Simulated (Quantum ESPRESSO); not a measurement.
# ZrS2 (P-3m1): phonons by level of theory

How much do the vibrations of ZrS2 (P-3m1) move from one level of theory to another?

Method: DFT LDA, scalar-relativistic, plane waves, PseudoDojo norm-conserving pseudopotentials, in Quantum ESPRESSO 7.5.

The experiments to compare with:

For ZrS2, trigonal layered 1T (bulk crystal), “High temperature equilibrium of 3D and 2D chalcogenide perovskites” (2022, arxiv:2212.01429) quotes earlier work: lattice constant a 3.663 Å [Literature value quoted for comparison; measurement temperature not given]; lattice constant c 5.821 Å [Literature value quoted for comparison; measurement temperature not given].

For ZrS2, 1T octahedral layered (bulk crystal), “Stress-Tuned Optical Transitions in Layered 1T-MX2 (M= Hf, Zr, Sn; X= S, Se) Crystals” (2022, arxiv:2210.12074) quotes earlier work: band gap (fundamental indirect gap, quoted from earlier experiment) 1.68 eV [Literature value; other experiments cited in the same table give 1.70 and 1.78 eV.].

“Deviatoric stress-induced metallization, layer reconstruction and collapse of van der Waals bonded zirconium disulfide” (2024, pmc:11193816) reports for ZrS2, 1T trigonal (phase I), by Raman scattering, 532 nm (commercial powder at ambient conditions): Raman mode (Eg in-plane) 248.8 cm⁻¹; Raman mode (A1g out-of-plane) 332.7 cm⁻¹ [Overlaps with a broad neighbouring peak at 312.7 cm-1].

## Step 1: Starting point

It takes space group P-3m1 (No. 164, trigonal). The conventional cell has a = 3.691 Å, b = 3.691 Å, c = 6.041 Å, α = 90.00°, β = 90.00°, γ = 120.00°. Zr has 6 S at 2.57 Å nearest. S has 3 Zr at 2.57 Å nearest. Farther neighbours and most contacts between anions are not listed.

## Step 2: A probe with smearing

A cheap run with smearing and empty bands tells whether the crystal has a gap, which decides between fixed occupations and smearing later on.

Contents of probe.in:

```
&control
   calculation = 'scf'
   prefix = 'x'
   outdir = './tmp'
   pseudo_dir = './pseudo'
   tprnfor = .true.
   tstress = .true.
   verbosity = 'high'
/
&system
   ibrav = 0
   nat = 3
   ntyp = 2
   ecutwfc = 70.0
   occupations = 'smearing'
   smearing = 'gaussian'
   degauss = 0.01
/
&electrons
   conv_thr = 1.0d-07
   mixing_beta = 0.7
   electron_maxstep = 100
/
ATOMIC_SPECIES
 Zr     91.2240  Zr.upf
 S      32.0600  S.upf
CELL_PARAMETERS angstrom
     3.691382550    0.000000000    0.000000000
    -1.845691270    3.196831060    0.000000000
     0.000000000    0.000000000    6.041077010
ATOMIC_POSITIONS crystal
 Zr     0.000000000   0.000000000   0.000000000
 S      0.666666670   0.333333330   0.762090030
 S      0.333333330   0.666666670   0.237909970
K_POINTS automatic
 6 6 4 0 0 0
```

Started as:

```
$ OMP_NUM_THREADS=1 mpirun -n 8 pw.x -nk 8 -in probe.in > probe.out
```

Output:

```text
[banners, grids, parts of the stress and lines that vanish by symmetry left out]
Program PWSCF v.7.5
     Message from routine setup:
     using ibrav=0 with symmetry is DISCOURAGED, use correct ibrav instead
[...]
kinetic-energy cutoff     =      70.0000  Ry
     charge density cutoff     =     280.0000  Ry
     scf convergence threshold =      1.0E-07
[...]
Exchange-correlation= SLA  PW   NOGX NOGC
                           (   1   4   0   0   0   0   0)
[...]
12 Sym. Ops., with inversion, found
[...]
(     0          1          0      )
                  (     0          0          1      )
[...]
(  0.0000000  1.0000000  0.0000000 )
                  (  0.0000000  0.0000000  1.0000000 )
[...]
(    -1         -1          0      )
                  (     0          0         -1      )
[...]
(    -1          0          0      )
                  (     0          0          1      )
[...]
( -0.8660254 -0.5000000  0.0000000 )
                  (  0.0000000  0.0000000  1.0000000 )
[...]
number of k points=    24  Gaussian smearing, width (Ry)=  0.0100
[...]
End of self-consistent calculation
[...]
the Fermi energy is     6.7104 ev
!    total energy              =    -145.94275687 Ry
[...]
convergence has been achieved in  10 iterations
[...]
atom    1 type  1   force =     0.00000000   -0.00000000    0.00000000
     atom    2 type  2   force =     0.00000000    0.00000000    0.01167433
     atom    3 type  2   force =     0.00000000    0.00000000   -0.01167433
[...]
Total force =     0.016510     Total SCF correction =     0.000092
[...]
total   stress  (Ry/bohr**3)                   (kbar)     P=      -44.55
[...]
XML data file, charge density, pseudopotentials, collected wavefunctions

   JOB DONE.
```

Elapsed: 5.2 s, on 8 MPI ranks of Arm Neoverse V1, shared host.

Numbers from this step:

```yaml
volume_per_atom: 23.76 Å³
pressure: -4.455 GPa
gap_on_the_k_mesh: 0.9484 eV
```

A gap of 0.95 eV opens on this mesh, so the crystal is taken as an insulator; the start stands at -4.5 GPa.

## Step 3: Relaxing the cell and atoms

The relaxation runs at a cutoff a fifth above that of the response, since stress converges more slowly with the basis than frequencies do. Forces and stress are brought to rest with tight thresholds.

Contents of relax.in:

```
&control
   calculation = 'vc-relax'
   prefix = 'x'
   outdir = './tmp'
   pseudo_dir = './pseudo'
   tprnfor = .true.
   tstress = .true.
   forc_conv_thr = 2.0d-05
   etot_conv_thr = 1.0d-07
   nstep = 40
/
&system
   ibrav = 0
   nat = 3
   ntyp = 2
   ecutwfc = 84
   occupations = 'fixed'
   nbnd = 14
/
&electrons
   conv_thr = 1.0d-11
   mixing_beta = 0.7
   electron_maxstep = 100
/
&ions
/
&cell
   press_conv_thr = 0.2
/
ATOMIC_SPECIES
 Zr     91.2240  Zr.upf
 S      32.0600  S.upf
CELL_PARAMETERS angstrom
     3.691382550    0.000000000    0.000000000
    -1.845691270    3.196831060    0.000000000
     0.000000000    0.000000000    6.041077010
ATOMIC_POSITIONS crystal
 Zr     0.000000000   0.000000000   0.000000000
 S      0.666666670   0.333333330   0.762090030
 S      0.333333330   0.666666670   0.237909970
K_POINTS automatic
 9 9 4 0 0 0
```

Started as:

```
$ OMP_NUM_THREADS=1 mpirun -n 8 pw.x -nk 8 -in relax.in > relax.out
```

Output:

```text
[banners, grids, parts of the stress and lines that vanish by symmetry left out]
[banner, memory and clock lines left out]
Program PWSCF v.7.5

[...]
kinetic-energy cutoff     =      84.0000  Ry
     charge density cutoff     =     336.0000  Ry
     scf convergence threshold =      1.0E-11
[...]
energy convergence thresh.=      1.0E-07
     force convergence thresh. =      2.0E-05
     press convergence thresh. =      2.0E-01
     Exchange-correlation= SLA  PW   NOGX NOGC
                           (   1   4   0   0   0   0   0)
[...]
12 Sym. Ops., with inversion, found
[...]
number of k points=    43
[...]
End of self-consistent calculation
[...]
highest occupied, lowest unoccupied level (ev):     6.2736    7.2085
!    total energy              =    -145.94347043 Ry
[...]
convergence has been achieved in  15 iterations
[...]
atom    1 type  1   force =     0.00000000    0.00000000    0.00000000
     atom    2 type  2   force =     0.00000000    0.00000000    0.01129804
     atom    3 type  2   force =     0.00000000    0.00000000   -0.01129804
     Total force =     0.015978     Total SCF correction =     0.000004
[...]
total   stress  (Ry/bohr**3)                   (kbar)     P=      -45.13
[...]
number of bfgs steps    =   0
[...]
CELL_PARAMETERS (angstrom)
[...]
ATOMIC_POSITIONS (crystal)
Zr               0.0000000000        0.0000000000       -0.0000000000
S                0.6666666700        0.3333333300        0.7630796985
S                0.3333333300        0.6666666700        0.2369203015
[...]
New effective cutoffs (rho, wfc):  341.36   85.47
[...]
End of self-consistent calculation
[...]
highest occupied, lowest unoccupied level (ev):     6.5417    7.4768
!    total energy              =    -145.94621589 Ry
[...]
convergence has been achieved in  11 iterations
[...]
atom    1 type  1   force =    -0.00000000    0.00000000    0.00000000
     atom    2 type  2   force =     0.00000000    0.00000000   -0.00106059
     atom    3 type  2   force =    -0.00000000   -0.00000000    0.00106059
     Total force =     0.001500     Total SCF correction =     0.000006
[...]
total   stress  (Ry/bohr**3)                   (kbar)     P=      -22.00
[...]
number of bfgs steps    =   1
[...]
CELL_PARAMETERS (angstrom)
[...]
ATOMIC_POSITIONS (crystal)
Zr               0.0000000000        0.0000000000       -0.0000000000
[...]
New effective cutoffs (rho, wfc):  347.48   87.01
[...]
End of self-consistent calculation
[...]
highest occupied, lowest unoccupied level (ev):     6.8044    7.7201
!    total energy              =    -145.94714133 Ry
[...]
convergence has been achieved in  11 iterations
[...]
atom    1 type  1   force =     0.00000000   -0.00000000    0.00000000
     atom    2 type  2   force =     0.00000000    0.00000000   -0.01076462
     atom    3 type  2   force =    -0.00000000   -0.00000000    0.01076462
     Total force =     0.015223     Total SCF correction =     0.000003
[...]
total   stress  (Ry/bohr**3)                   (kbar)     P=       -0.86
[...]
number of bfgs steps    =   2
[...]
CELL_PARAMETERS (angstrom)
[...]
ATOMIC_POSITIONS (crystal)
[...]
New effective cutoffs (rho, wfc):  349.07   87.41
[...]
Total force =     0.006843     Total SCF correction =     0.000002
[...]
total   stress  (Ry/bohr**3)                   (kbar)     P=       -0.48
[...]
number of bfgs steps    =  10
[...]
highest occupied, lowest unoccupied level (ev):     8.1903    8.6558
!    total energy              =    -145.94958558 Ry
[...]
convergence has been achieved in   8 iterations
[...]
Total force =     0.004183     Total SCF correction =     0.000004
[...]
total   stress  (Ry/bohr**3)                   (kbar)     P=       -1.13
[...]
number of bfgs steps    =  11
[...]
highest occupied, lowest unoccupied level (ev):     8.1119    8.6192
!    total energy              =    -145.94964566 Ry
[...]
convergence has been achieved in   8 iterations
[...]
Total force =     0.000334     Total SCF correction =     0.000002
[...]
total   stress  (Ry/bohr**3)                   (kbar)     P=       -0.44
[...]
number of bfgs steps    =  12
[...]
New effective cutoffs (rho, wfc):  381.40   95.79
[...]
highest occupied, lowest unoccupied level (ev):     8.1210    8.6270
!    total energy              =    -145.94964599 Ry
[...]
convergence has been achieved in   8 iterations
[...]
atom    2 type  2   force =    -0.00000000   -0.00000000    0.00002140
     atom    3 type  2   force =     0.00000000    0.00000000   -0.00002140
     Total force =     0.000030     Total SCF correction =     0.000001
[...]
total   stress  (Ry/bohr**3)                   (kbar)     P=       -0.04
[...]
number of bfgs steps    =  13
[...]
CELL_PARAMETERS (angstrom)
[...]
ATOMIC_POSITIONS (crystal)
[...]
New effective cutoffs (rho, wfc):  381.35   95.77
[...]
End of self-consistent calculation
[...]
highest occupied, lowest unoccupied level (ev):     8.1199    8.6264
!    total energy              =    -145.94964599 Ry
[...]
convergence has been achieved in   8 iterations
[...]
atom    1 type  1   force =     0.00000000   -0.00000000   -0.00000000
     atom    2 type  2   force =     0.00000000    0.00000000   -0.00000070
     atom    3 type  2   force =    -0.00000000    0.00000000    0.00000070
     Total force =     0.000001     Total SCF correction =     0.000000
[...]
total   stress  (Ry/bohr**3)                   (kbar)     P=       -0.00
[...]
bfgs converged in  15 scf cycles and  14 bfgs steps
[...]
End of BFGS Geometry Optimization
     Final enthalpy           =    -145.9496459935 Ry
     File ./tmp/x.bfgs deleted, as requested
[...]
CELL_PARAMETERS (angstrom)
[...]
ATOMIC_POSITIONS (crystal)
[...]
S                0.6666666700        0.3333333300        0.7431395672
S                0.3333333300        0.6666666700        0.2568604328
[...]
Final scf calculation at the relaxed structure.
[...]
kinetic-energy cutoff     =      84.0000  Ry
     charge density cutoff     =     336.0000  Ry
     scf convergence threshold =      1.1E-13
[...]
press convergence thresh. =      2.0E-01
     Exchange-correlation= SLA  PW   NOGX NOGC
                           (   1   4   0   0   0   0   0)
[...]
12 Sym. Ops., with inversion, found
[...]
number of k points=    43
[...]
End of self-consistent calculation
[...]
highest occupied, lowest unoccupied level (ev):     8.1199    8.6264
!    total energy              =    -145.94963739 Ry
[...]
convergence has been achieved in  20 iterations
[...]
atom    1 type  1   force =    -0.00000000    0.00000000    0.00000000
     atom    2 type  2   force =     0.00000000    0.00000000   -0.00000060
     atom    3 type  2   force =    -0.00000000    0.00000000    0.00000060
     Total force =     0.000001     Total SCF correction =     0.000001
[...]
total   stress  (Ry/bohr**3)                   (kbar)     P=       -0.02
[...]
XML data file, charge density, pseudopotentials, collected wavefunctions
```

Run time: 3.1 min. Hardware: 8 MPI ranks; 25 min of CPU time.

Step by step:

| step | energy less that of the first step (eV) | largest force (eV/Å) | pressure (GPa) | volume (Å³) |
| --- | --- | --- | --- | --- |
| 1 | 0.0000 | 0.2905 | -4.51 | 71.29 |
| 2 | -0.0374 | 0.0273 | -2.20 | 69.66 |
| 3 | -0.0499 | 0.2768 | -0.09 | 68.13 |
| 4 | -0.0533 | 0.2642 | 0.08 | 67.80 |
| 5 | -0.0573 | 0.2176 | 0.08 | 67.47 |
| 6 | -0.0616 | 0.1441 | 0.01 | 67.02 |
| 7 | -0.0653 | 0.0430 | -0.11 | 66.34 |
| 8 | -0.0674 | 0.0135 | -0.18 | 65.82 |
| 9 | -0.0712 | 0.0713 | -0.23 | 64.99 |
| 10 | -0.0761 | 0.1125 | -0.20 | 63.98 |
| 11 | -0.0810 | 0.1244 | -0.05 | 62.78 |
| 12 | -0.0832 | 0.0761 | -0.11 | 63.03 |
| 13 | -0.0840 | 0.0061 | -0.04 | 63.33 |
| 14 | -0.0840 | 0.0006 | 0.00 | 63.30 |
| 15 | -0.0840 | 0.0000 | 0.00 | 63.30 |
| 16 | -0.0839 | 0.0000 | 0.00 | 63.30 |

| conventional cell, symmetrised | before | after | change |
| --- | --- | --- | --- |
| a (Å) | 3.691 | 3.596 | -2.6 % |
| b (Å) | 3.691 | 3.596 | -2.6 % |
| c (Å) | 6.041 | 5.653 | -6.4 % |
| volume (Å³/atom) | 23.76 | 21.10 | -11.2 % |

The atoms that moved most (Å, as changes of fractional coordinates times the final cell):

| atom | dx | dy | dz | length |
| --- | --- | --- | --- | --- |
| S3 | 0.000 | 0.000 | 0.107 | 0.107 |
| S2 | 0.000 | 0.000 | -0.107 | 0.107 |

Final coordinates:

```
Zr S
1.0
     3.59606    0.00000    0.00000
    -1.79803    3.11428    0.00000
     0.00000    0.00000    5.65254
Zr S
1 2
Direct
  0.00000 0.00000 0.00000
  0.66667 0.33333 0.74314
  0.33333 0.66667 0.25686
```

The last row of the table of steps is pw.x's closing run on a basis chosen anew for the final cell, so its energy can jump.

This step gave:

```
volume per atom   : 21.10 Å³
pressure          : -0.002 GPa
gap on the k-mesh : 0.5065 eV
```

The volume changes by -11.2 % from the cell with which this run began.

## Step 4: Self-consistent run for the response

The response is built on this ground state, so it is converged far tighter than an energy would need. With a gap, occupations are fixed, which also allows the response to an electric field.

Contents of scf.in:

```
&control
   calculation = 'scf'
   prefix = 'x'
   outdir = './tmp'
   pseudo_dir = './pseudo'
   tprnfor = .true.
   tstress = .true.
/
&system
   ibrav = 0
   nat = 3
   ntyp = 2
   ecutwfc = 70.0
   occupations = 'fixed'
   nbnd = 14
/
&electrons
   conv_thr = 1.0d-12
   mixing_beta = 0.7
   electron_maxstep = 100
/
ATOMIC_SPECIES
 Zr     91.2240  Zr.upf
 S      32.0600  S.upf
CELL_PARAMETERS angstrom
     3.596063989    0.000000000    0.000000000
    -1.798031992    3.114282769    0.000000000
     0.000000000    0.000000000    5.652541887
ATOMIC_POSITIONS crystal
 Zr     0.000000000   0.000000000   0.000000000
 S      0.666666667   0.333333333   0.743139567
 S      0.333333333   0.666666667   0.256860433
K_POINTS automatic
 9 9 4 0 0 0
```

Started as:

```
$ OMP_NUM_THREADS=1 mpirun -n 8 pw.x -nk 8 -in scf.in > scf.out
```

Output:

```text
[banners, grids, parts of the stress and lines that vanish by symmetry left out]
[banner, memory and clock lines left out]
Program PWSCF v.7.5

[...]
kinetic-energy cutoff     =      70.0000  Ry
     charge density cutoff     =     280.0000  Ry
     scf convergence threshold =      1.0E-12
[...]
Exchange-correlation= SLA  PW   NOGX NOGC
                           (   1   4   0   0   0   0   0)
[...]
12 Sym. Ops., with inversion, found
[...]
number of k points=    43
[...]
End of self-consistent calculation
[...]
highest occupied, lowest unoccupied level (ev):     8.1199    8.6264
!    total energy              =    -145.94960952 Ry
[...]
convergence has been achieved in  15 iterations
[...]
atom    1 type  1   force =     0.00000000    0.00000000    0.00000000
     atom    2 type  2   force =     0.00000000    0.00000000   -0.00000109
     atom    3 type  2   force =    -0.00000000   -0.00000000    0.00000109
     Total force =     0.000002     Total SCF correction =     0.000000
[...]
total   stress  (Ry/bohr**3)                   (kbar)     P=       -0.00
[...]
XML data file, charge density, pseudopotentials, collected wavefunctions
```

Wall time 11 s (8 MPI ranks); 88 s of CPU time.

Numbers from this step:

* pressure: 0 GPa

The cell stands at 0 GPa, close enough for phonons.

(Continued in part 2 of 9.)

[Host names and launcher messages were left out of these logs when they were recorded.]

[Logs are printed without paths, hosts, clocks, repeated set-up lines and the standing remarks that a program may print on its own settings, such as how far it seeks lower states.]

[Hosts, paths, dates, database ids (printed as entryN), source tags and the programs' standing remarks are cut or masked in the printed files.]
